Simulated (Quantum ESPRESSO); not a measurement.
# O K ELNES/XANES of NdO (Fm-3m) from DFT, part 2 of 3

Aim: the near-edge shape at the O K edge of NdO (Fm-3m), and what the core hole does to it.

Quantum ESPRESSO 7.5; X-ray absorption near-edge structure, plane-wave PAW LDA, one-electron final states by a Lanczos continued fraction.

So far. Step 2 (The field without a hole): The mesh shows no gap, so the system is treated as a metal and the core electron is put at the Fermi level (neutral cell). Step 3 (Spectrum without a core hole, O atom 2): Main maxima below 24 eV (height): 1.2 eV (1.33), 2.4 eV (1.62), 4.0 eV (1.40), 6.4 eV (2.33), 8.8 eV (1.02) and 19.2 eV (2.21). A K edge sees empty p states on the absorber.

## Step 6: The atom with a core hole

Level of this step: all-electron atom with a core hole and its PAW potential, LDA, scalar-relativistic (Quantum ESPRESSO).

The final state has one core electron fewer, so a PAW data set is made for an atom with that hole.

File O.lda-n-kjpaw-1sch.ld1.in:

```
&input
   title='O', zed=8., rel=1, iswitch=3, dft='PZ',
   config='1s1 2s2 2p5'
/
&inputp
   file_pseudopw='O.lda-n-kjpaw-1sch.UPF', author='',
   lpaw=.true.,
   pseudotype=3,
   lloc=-1,
   rcloc=1.1,
   which_augfun='PSQ',
   rmatch_augfun_nc=.true.,
   nlcc=.true.,
   new_core_ps=.true.,
   rcore=0.7,
   tm=.true.,
   zval=7,
   lgipaw_reconstruction=.true., use_paw_as_gipaw=.true.
/
4
2S  1  0  2.00  0.00  1.00  1.30  0.0
2S  1  0  0.00  1.00  1.00  1.30  0.0
2P  2  1  5.00  0.00  0.90  1.35  0.0
2P  2  1  0.00  0.05  0.90  1.35  0.0
```

The run is started by

```console
> ld1.x < O.lda-n-kjpaw-1sch.ld1.in > O.lda-n-kjpaw-1sch.ld1.out
```

Output:

```text
     [... banner and references ...]
PAW data will be used for GIPAW calculation
     --------------------------- All-electron run ----------------------------

     O
     scalar relativistic calculation

     atomic number is  8.00
     dft =PZ   lsd =0 sic =0 latt =0  beta=0.20 tr2=1.0E-14
     Exchange-correlation= PZ
                           (   1   1   0   0   0   0   0)
     mesh =1095 r(mesh) =  99.04343 a.u. xmin = -7.00 dx = 0.01250
     1 Ry =  13.60569312 eV, c = 137.03599908

     n l     nl                  e(Ry)          e(Ha)          e(eV)
     1 0     1S 1( 1.00)       -41.9355       -20.9678      -570.5619
     2 0     2S 1( 2.00)        -1.9275        -0.9637       -26.2246
     2 1     2P 1( 5.00)        -0.8665        -0.4332       -11.7888

     final scf error:  4.0E-15 reached in  24 iterations

     Etot =    -110.050736 Ry,     -55.025368 Ha,   -1497.316544 eV

     Ekin =     109.503055 Ry,      54.751527 Ha,    1489.864957 eV
     Encl =    -270.735536 Ry,    -135.367768 Ha,   -3683.544616 eV
     Eh   =      63.959833 Ry,      31.979916 Ha,     870.217855 eV
     Exc  =     -12.778088 Ry,      -6.389044 Ha,    -173.854739 eV

     normalization and overlap integrals

     s(1S/1S) =  1.000000  <r> =   0.1934  <r2> =    0.0503  r(max) =   0.1266
     s(1S/2S) = -0.000240
     s(2S/2S) =  1.000000  <r> =   1.0741  <r2> =    1.4086  r(max) =   0.8151
     s(2P/2P) =  1.000000  <r> =   1.0981  <r2> =    1.6070  r(max) =   0.7104

     ------------------------ End of All-electron run ------------------------

     --------------------- Generating PAW atomic setup --------------------

      Generating local potential from pseudized AE potential:
      Matching radius rcloc =   1.1000

[...]
(   1   1   0   0   0   0   0)
     mesh =1095 r(mesh) =  99.04343 a.u. xmin = -7.00 dx = 0.01250
     1 Ry =  13.60569312 eV, c = 137.03599908

     n l     nl                  e(Ry)          e(Ha)          e(eV)
[...]
final scf error:  4.0E-15 reached in  24 iterations

     Etot =    -110.050736 Ry,     -55.025368 Ha,   -1497.316544 eV

     Ekin =     109.503055 Ry,      54.751527 Ha,    1489.864957 eV
     Encl =    -270.735536 Ry,    -135.367768 Ha,   -3683.544616 eV
     Eh   =      63.959833 Ry,      31.979916 Ha,     870.217855 eV
     Exc  =     -12.778088 Ry,      -6.389044 Ha,    -173.854739 eV

     normalization and overlap integrals

     s(1S/1S) =  1.000000  <r> =   0.1934  <r2> =    0.0503  r(max) =   0.1266
     s(1S/2S) = -0.000240
     s(2S/2S) =  1.000000  <r> =   1.0741  <r2> =    1.4086  r(max) =   0.8151
     s(2P/2P) =  1.000000  <r> =   1.0981  <r2> =    1.6070  r(max) =   0.7104

     ------------------------ End of All-electron run ------------------------

     ---------------------- Testing the pseudopotential ----------------------

     O
     scalar relativistic calculation

     atomic number is  8.00   valence charge is  7.00
     dft = SLA  PZ   NOGX NOGC   lsd =0 sic =0 latt =0  beta=0.20 tr2=1.0E-14
     mesh =1095 r(mesh) =  99.04343 xmin = -7.00 dx = 0.01250

     n l     nl             e AE (Ry)        e PS (Ry)    De AE-PS (Ry)
     1 0     2S   1( 2.00)       -1.92747       -1.92748        0.00000
     2 1     2P   1( 5.00)       -0.86646       -0.86647        0.00001

     eps = 5.9E-18  iter =  4

     Etot =    -110.050736 Ry,     -55.025368 Ha,   -1497.316544 eV
     Etotps =   -50.907907 Ry,     -25.453954 Ha,    -692.637362 eV

     Ekin =      48.297585 Ry,      24.148792 Ha,     657.122117 eV
     Encl =    -128.150435 Ry,     -64.075217 Ha,   -1743.575486 eV
     Ehrt =      41.723026 Ry,      20.861513 Ha,     567.670689 eV
     Ecxc =     -12.778083 Ry,      -6.389042 Ha,    -173.854681 eV
     (Ecc =      -0.066544 Ry,      -0.033272 Ha,      -0.905381 eV)

     ---------------------- End of pseudopotential test ----------------------
```

Elapsed: 0.75 s, on 1 MPI rank of Intel Xeon Platinum 8488C (Sapphire Rapids), shared host; peak memory 0.12 GiB.

Removing the core electron and adding it to the valence shell costs the free atom 530.6 eV.

## Step 7: Supercell with XCH, O atom 2

The holes are 6.2 Å apart. The excited electron is kept in the cell, where it fills the lowest empty states and screens the hole.

File scf.in:

```
&control
   calculation='scf', prefix='x', pseudo_dir='../pp', outdir='tmp', tprnfor=.true.
/
&system
   ibrav=0, nat=12, ntyp=3, nbnd=64
   ecutwfc=50, ecutrho=360
   occupations='smearing', smearing='mv', degauss=0.015
/
&electrons
   conv_thr=1.2e-07, electron_maxstep=120
   mixing_beta=0.5
/
ATOMIC_SPECIES
Nd 1.0 Nd.lda-spdn-kjpaw.UPF
O0 1.0 O.lda-n-kjpaw-1sch.UPF
O 1.0 O.lda-n-kjpaw.UPF
CELL_PARAMETERS angstrom
  2.52581700 5.05163400 2.52581700
  5.05163400 -2.52581700 -2.52581700
  -2.52581700 5.05163400 -2.52581700
ATOMIC_POSITIONS crystal
Nd   0.00000000 0.00000000 0.00000000
Nd   0.50000000 0.33333333 0.16666667
Nd   0.00000000 0.66666667 0.33333333
Nd   0.00000000 0.33333333 0.66666667
Nd   0.50000000 0.66666667 0.83333333
Nd   0.50000000 0.00000000 0.50000000
O0   0.75000000 0.00000000 0.75000000
O    0.25000000 0.33333333 0.91666667
O    0.75000000 0.66666667 0.08333333
O    0.75000000 0.33333333 0.41666667
O    0.25000000 0.66666667 0.58333333
O    0.25000000 0.00000000 0.25000000
K_POINTS automatic
5 5 5 0 0 0
```

The run is started by

```console
> OMP_NUM_THREADS=1 mpirun --oversubscribe --bind-to none -np 4 pw.x -nk 4 -in scf.in > scf.out
```

Output:

```text
     [... banner and references ...]
[banner, memory and clock lines left out]
using ibrav=0 with symmetry is DISCOURAGED, use correct ibrav instead

     G-vector sticks info

     bravais-lattice index     =            0
     lattice parameter (alat)  =      11.6917  a.u.
     unit-cell volume          =    1304.9188 (a.u.)^3
     number of atoms/cell      =           12
     number of atomic types    =            3
     number of electrons       =       103.00
     number of Kohn-Sham states=           64
     kinetic-energy cutoff     =      50.0000  Ry
     charge density cutoff     =     360.0000  Ry
     scf convergence threshold =      1.2E-07
     mixing beta               =       0.5000
     number of iterations used =            8  plain     mixing
     Exchange-correlation= SLA  PZ   NOGX NOGC
                           (   1   1   0   0   0   0   0)

     celldm(1)=  11.691665  celldm(2)=   0.000000  celldm(3)=   0.000000
     celldm(4)=   0.000000  celldm(5)=   0.000000  celldm(6)=   0.000000

     crystal axes: (cart. coord. in units of alat)
               a(1) = (   0.408248   0.816497   0.408248 )
               a(2) = (   0.816497  -0.408248  -0.408248 )
               a(3) = (  -0.408248   0.816497  -0.408248 )

     reciprocal axes: (cart. coord. in units 2 pi/alat)
               b(1) = (  0.612372  0.612372  0.612372 )
               b(2) = (  0.816497 -0.000000 -0.816497 )
               b(3) = ( -0.204124  0.612372 -1.020621 )

     PseudoPot. #1 for Nd:     Pseudo is Projector augmented-wave + core cor, Zval = 11.0

     ../pp/O.lda-n-kjpaw-1sch.UPF
     Pseudo is Projector augmented-wave + core cor, Zval =  7.0
[...]
iteration # 14     ecut=    50.00 Ry     beta= 0.50
     Davidson diagonalization with overlap
     ethr =  1.66E-09,  avg # of iterations =  4.0

     End of self-consistent calculation

          k = 0.0000 0.0000 0.0000 (  7763 PWs)   bands (ev):

   -23.8055 -23.5990 -23.5549 -23.5543 -23.5415 -23.5397  -9.6965  -6.9744
    -6.4572  -6.4342  -6.3942  -5.3877  -5.3102  -5.2567  -5.1246  -5.0660
    -4.8476  -4.8094  -4.6038  -4.5855  -4.4004  -4.3936  -4.2795  -4.2791
[...]
14.3563  14.7367  14.9559  15.1810  15.1841  15.2079  15.2292  15.6001
    15.6077  15.7041  15.7819  16.5283  16.7603  17.5271  17.5303  18.1033

     [... bands of 38 further k-points ...]

     the Fermi energy is    14.8182 ev

!    total energy              =   -3169.44743231 Ry
     total all-electron energy =   -116266.836408 Ry
     estimated scf accuracy    <       0.00000005 Ry
     smearing contrib. (-TS)   =      -0.00014579 Ry
     internal energy E=F+TS    =   -3169.44728652 Ry

     The total energy is F=E-TS. E is the sum of the following terms:
     one-electron contribution =     -33.09012699 Ry
     hartree contribution      =      90.47078514 Ry
     xc contribution           =    -456.83214765 Ry
     ewald contribution        =    -551.37204280 Ry
     one-center paw contrib.   =   -2218.62375422 Ry

     convergence has been achieved in  14 iterations

     Forces acting on atoms (cartesian axes, Ry/au):

     atom    1 type  1   force =    -0.00218605    0.03390212   -0.00218605
     atom    2 type  1   force =    -0.00013707    0.00064760   -0.03466342
     atom    3 type  1   force =     0.00013707   -0.00064760    0.03466342
[...]
atom   11 type  3   force =    -0.00598700    0.00000000    0.00598700
     atom   12 type  3   force =     0.00000000    0.00000000    0.00000000

     Total force =     0.085260     Total SCF correction =     0.000230

     XML data file, charge density, pseudopotentials, collected wavefunctions
```

The job ended after 2.1 min (4 MPI ranks; peak memory 0.36 GiB; 8.4 min of CPU time).

Energy with the hole: -1581890.897 eV, cores included.

## Step 8: Spectrum with XCH, O atom 2

The Lanczos recursion gives the spectrum without computing empty bands; each polarisation needs a run of its own on the full k mesh. xe0 is set between filled and empty states, and states below it are cut, here at the Fermi level, which holds the excited electron. The file of filecore holds the core orbital, taken from the hole-free data set.

File xspectra.in:

```
&input_xspectra
   calculation='xanes_dipole', edge='K'
   prefix='x', outdir='tmp', xiabs=2, xe0=14.8182
   xonly_plot=.false., x_save_file='xanes.sav'
   xniter=3000, xcheck_conv=20, xerror=0.005
   xcoordcrys=.false., xepsilon(1)=1, xepsilon(2)=0, xepsilon(3)=0
/
&plot
   xnepoint=413, xemin=-10, xemax=45, terminator=.true., cut_occ_states=.true.
   xgamma=0.4
/
&pseudos
   filecore='../O.wfc'
/
&cut_occ
   cut_desmooth=0.1, cut_stepl=0.05, cut_stepu=0.05, cut_ierror=1e-5
/
5 6 6 0 0 0
```

xspectra_1.in, as its differences from xspectra.in of step 8:

```diff
@@ -5,3 +5,3 @@
    xniter=3000, xcheck_conv=20, xerror=0.005
-   xcoordcrys=.false., xepsilon(1)=1, xepsilon(2)=0, xepsilon(3)=0
+   xcoordcrys=.false., xepsilon(1)=0, xepsilon(2)=1, xepsilon(3)=0
 /
```

The run is started by

```console
> OMP_NUM_THREADS=1 mpirun --oversubscribe --bind-to none -np 4 xspectra.x -nk 4 -in xspectra.in > xspectra.out
```

Output:

```text
     [... banner and references ...]
Reading input_file

     calculation: xanes_dipole

     xepsilon  [cartesian coordinates]:   1.000000   0.000000   0.000000

     xonly_plot: FALSE
        => complete calculation: Lanczos + spectrum plot

     filecore (core-wavefunction file): ../O.wfc

     main plot parameters:
        cut_occ_states: TRUE
        gamma_mode:  constant
        -> using xgamma [eV]:  0.40
        xemin [eV]: -10.00
        xemax [eV]:  45.00
        xnepoint:  413
        xe0 [eV]:  14.818200 (energy zero read in input file)

     WARNING: variable ef_r is obsolete

                      Reading SCF save directory: x.save

     tmp/x.save/

     Exchange-correlation= PZ
                           (   1   1   0   0   0   0   0)

     G-vector sticks info

                           Getting the Fermi energy

     From SCF save directory:
        ehomo [eV]:   15.1810 (highest occupied level)
        elumo [eV]:   15.1836 (lowest occupied level)
        ef    [eV]:   15.1810

     -> ef (in eV) will be written in x_save_file

                           Energy zero of the spectrum

     -> ef will NOT be used as energy zero of the spectrum
       (because xe0 read in input file)

     G-vector sticks info

     bravais-lattice index     =            0
     lattice parameter (alat)  =      11.6917  a.u.
     unit-cell volume          =    1304.9188 (a.u.)^3
     number of atoms/cell      =           12
     number of atomic types    =            3
     number of electrons       =       103.00
     number of Kohn-Sham states=           64
     kinetic-energy cutoff     =      50.0000  Ry
     charge density cutoff     =     360.0000  Ry
     Exchange-correlation= PZ
                           (   1   1   0   0   0   0   0)

     celldm(1)=  11.691665  celldm(2)=   0.000000  celldm(3)=   0.000000
     celldm(4)=   0.000000  celldm(5)=   0.000000  celldm(6)=   0.000000

     crystal axes: (cart. coord. in units of alat)
               a(1) = (   0.408248   0.816497   0.408248 )
               a(2) = (   0.816497  -0.408248  -0.408248 )
               a(3) = (  -0.408248   0.816497  -0.408248 )

     reciprocal axes: (cart. coord. in units 2 pi/alat)
               b(1) = (  0.612372  0.612372  0.612372 )
               b(2) = (  0.816497 -0.000000 -0.816497 )
               b(3) = ( -0.204124  0.612372 -1.020621 )

     PseudoPot. #1 for Nd:     Pseudo is Projector augmented-wave + core cor, Zval = 11.0

     ../pp/O.lda-n-kjpaw-1sch.UPF
     Pseudo is Projector augmented-wave + core cor, Zval =  7.0
     Shape of augmentation charge: PSQ
     Using radial grid of 1095 points,  4 beta functions with:
                l(1) =   0
                l(2) =   0
                l(3) =   1
                l(4) =   1
     Q(r) pseudized with 0 coefficients

     ../pp/O.lda-n-kjpaw.UPF
     Pseudo is Projector augmented-wave + core cor, Zval =  6.0
     Shape of augmentation charge: PSQ
     Using radial grid of 1095 points,  4 beta functions with:
                l(1) =   0
                l(2) =   0
                l(3) =   1
                l(4) =   1
     Q(r) pseudized with 0 coefficients

     atomic species   valence    mass     pseudopotential
     Nd               11.00     1.00000     Nd( 1.00)
     O0                7.00     1.00000     O ( 1.00)
     O                 6.00     1.00000     O ( 1.00)

      4 Sym. Ops., with inversion, found

   Cartesian axes

     site n.     atom                  positions (alat units)
         1        Nd     tau(   1) = (   0.0000000   0.0000000   0.0000000  )
         2        Nd     tau(   2) = (   0.4082483   0.4082483   0.0000000  )
         3        Nd     tau(   3) = (   0.4082483  -0.0000000  -0.4082483  )
         4        Nd     tau(   4) = (  -0.0000000   0.4082483  -0.4082483  )
         5        Nd     tau(   5) = (   0.4082483   0.8164966  -0.4082483  )
         6        Nd     tau(   6) = (   0.0000000   0.8164966   0.0000000  )
         7        O0     tau(   7) = (  -0.0000000   1.2247449  -0.0000000  )
         8        O      tau(   8) = (  -0.0000000   0.8164966  -0.4082483  )
         9        O      tau(   9) = (   0.8164966   0.4082483   0.0000000  )
        10        O      tau(  10) = (   0.4082483   0.8164966   0.0000000  )
        11        O      tau(  11) = (   0.4082483   0.4082483  -0.4082483  )
        12        O      tau(  12) = (   0.0000000   0.4082483   0.0000000  )

     number of k points=   180  Marzari-Vanderbilt smearing, width (Ry)=  0.0150

     Number of k-points >= 100: set verbosity='high' to print them.

     Dense  grid:   150605 G-vectors     FFT dimensions: (  72,  72,  72)

     Smooth grid:    62367 G-vectors     FFT dimensions: (  54,  54,  54)

     The potential is recalculated from file :
     tmp/x.save/charge-density

     Starting wfcs are  102 atomic wfcs
     Checking if some PAW data can be deallocated...

               Reading core wavefunction file for the absorbing atom

     ../O.wfc successfully read

                              Attributing the PAW radii
                     for the absorbing atom [units: Bohr radius]

        PAW proj 1: r_paw(l= 0)= 1.95  (1.5*r_cut)
        PAW proj 2: r_paw(l= 0)= 1.95  (1.5*r_cut)
        PAW proj 3: r_paw(l= 1)= 2.03  (1.5*r_cut)
        PAW proj 4: r_paw(l= 1)= 2.03  (1.5*r_cut)

        NB: The calculation will not necessary use all these r_paw values.
            - For a edge in the electric-dipole approximation,
              only the r_paw(l=1) values are used.
            - For a K edge in the electric-quadrupole approximation,
              only the r_paw(l=2) values are used.

            - For a L2 or L3 edge in the electric-quadrupole approximation,

              all projectors (s, p and d) are used.

                          Starting XANES calculation
                     in the electric dipole approximation

     Method of calculation based on the Lanczos recursion algorithm
        - STEP 1: Construction of a kpoint-dependent Lanczos basis,
          in which the Hamiltonian is tridiagonal (each 'iter'
          corresponds to the calculation of one more Lanczos vector)
        - STEP 2: Calculation of the cross-section as a continued fraction
          averaged over the k-points.

     ... Begin STEP 1 ...

        Radial transition matrix element(s) used in the calculation of the
        initial vector of the Lanczos basis (|tilde{phi}_abs> normalized)
        | For PAW proj. (l=1) #1: radial matrix element =   0.161351071
        | For PAW proj. (l=1) #2: radial matrix element =   0.207521030

NB: the    45 k-point are not all listed below because npool=  4
        |-------------------------------------------------------------
        ! k-point #     1:  ( 0.0000,  0.0000,  0.0000),  0.0111,   1
        |-------------------------------------------------------------
 okvan= T
        |   Norm of the initial Lanczos vector: 0.11105219E+00
        |   Estimated error at iter     20:   1.00560242
        |   Estimated error at iter     40:   0.49184241
        |   Estimated error at iter     60:   0.15744026
        |   Estimated error at iter     80:   0.14227113
        |   Estimated error at iter    100:   0.07815715
[...]
!   => CONVERGED at iter    360 with error=  0.00375765
        |-------------------------------------------------------------
        ! k-point #     2:  (-0.0340,  0.1021, -0.1701),  0.0111,   1
        |-------------------------------------------------------------
 okvan= T
        |   Norm of the initial Lanczos vector: 0.11105366E+00
[...]
!   => CONVERGED at iter    380 with error=  0.00273193
        |-------------------------------------------------------------
     [... 42 further k-points ...]
        ! k-point #    45:  ( 0.1905,  0.3266, -0.3538),  0.0111,   1
        |-------------------------------------------------------------
 okvan= T
        |   Norm of the initial Lanczos vector: 0.11106927E+00
[...]
|   Estimated error at iter    320:   0.00913735
        |   Estimated error at iter    340:   0.00862397
        |   Estimated error at iter    360:   0.01071781
        !   => CONVERGED at iter    380 with error=  0.00421870

     Results of STEP 1 successfully written in x_save_file
     x_save_file name:
     ->  xanes.sav
     x_save_file version:  2

     ... End STEP 1 ...

     ... Begin STEP 2 ...

     The spectrum is calculated using the following parameters:
        xe0 [eV]:   14.8182
        the occupied states are elimintate from the spectrum
        xemin [eV]: -10.00
        xemax [eV]:  45.00
        xnepoint:  413
        constant broadening parameter [eV]:    0.400
        Core level energy [eV]:  -543.1
         (from electron binding energy of neutral atoms in X-ray data booklet)

     Cross-section successfully written in xanes.dat

     ... End STEP 2 ...

                                END JOB XSpectra
```

Elapsed: 4.6 min, on 4 MPI ranks; peak memory 0.22 GiB; 18 min of CPU time.

The O K spectrum, O atom 2, excited-electron core hole (neutral cell) (energy from the energy zero of the input (xe0, at the border of filled and empty states); intensity scaled to a mean of 1 over the first 20 eV; the points at xe0, where the cut of filled states can leave a spike, are interpolated):

| E (eV) | intensity |
| --- | --- |
| -2.00 | 0.09 |
| -1.25 | 0.15 |
| -0.50 | 0.35 |
| 0.25 | 1.17 |
| 1.00 | 1.42 |
| 1.75 | 1.74 |
| 2.50 | 1.20 |
| 3.25 | 1.20 |
| 4.00 | 1.27 |
| 4.75 | 1.25 |
| 5.50 | 1.66 |
| 6.25 | 1.42 |
| 7.00 | 0.69 |
| 7.75 | 0.57 |
| 8.50 | 0.75 |
| 9.25 | 0.64 |
| 10.00 | 0.51 |
| 10.75 | 0.42 |
| 11.50 | 0.50 |
| 12.25 | 0.50 |
| 13.00 | 0.36 |
| 13.75 | 0.35 |
| 14.50 | 0.37 |
| 15.25 | 0.65 |
| 16.00 | 1.10 |
| 16.75 | 1.33 |
| 17.50 | 1.49 |
| 18.25 | 1.78 |
| 19.00 | 1.72 |
| 19.75 | 0.89 |
| 20.50 | 0.62 |
| 21.25 | 0.56 |
| 22.00 | 0.56 |
| 22.75 | 0.46 |
| 23.50 | 0.35 |
| 24.25 | 0.30 |
| 25.00 | 0.29 |
| 25.75 | 0.32 |
| 26.50 | 0.32 |
| 27.25 | 0.36 |
| 28.00 | 0.47 |
| 28.75 | 0.55 |
| 29.50 | 0.66 |
| 30.25 | 0.75 |
| 31.00 | 0.77 |
| 31.75 | 0.77 |

Main maxima below 24 eV (height): 1.7 eV (1.74), 3.8 eV (1.32), 5.8 eV (1.77), 8.4 eV (0.76), 11.9 eV (0.56) and 18.6 eV (2.01). 

The total-energy difference is 535.03 eV. One term is added: -8.83 eV, since the hole is spin-paired here and a spin-polarised one costs that much less in the free atom (computed apart). The photon energy is then 526.20 eV. The functional leaves an error in such absolute values: in the free atom LDA prices this hole 4.1 eV below PBE (computed apart), and PBE is itself good to a few eV.

(Part 2 of 3 ends here.)

[Banner, clock and machine lines of the logs are left out without a mark of their own.]

[Logs are printed without paths, hosts, clocks, repeated set-up lines and the standing remarks that a program may print on its own settings, such as how far it seeks lower states.]

[Hosts, paths, dates, database ids (printed as entryN), source tags and the programs' standing remarks are cut or masked in the printed files.]

[Lists of maxima count a maximum above −3 eV only where it reaches 4 % of the highest in the window and stands out from its surroundings by 2 % of it (1.5 % where it reaches 55 %); shoulders and weaker maxima are passed over, and of the rest the first, up to two pre-edge ones and the few strongest are named.]
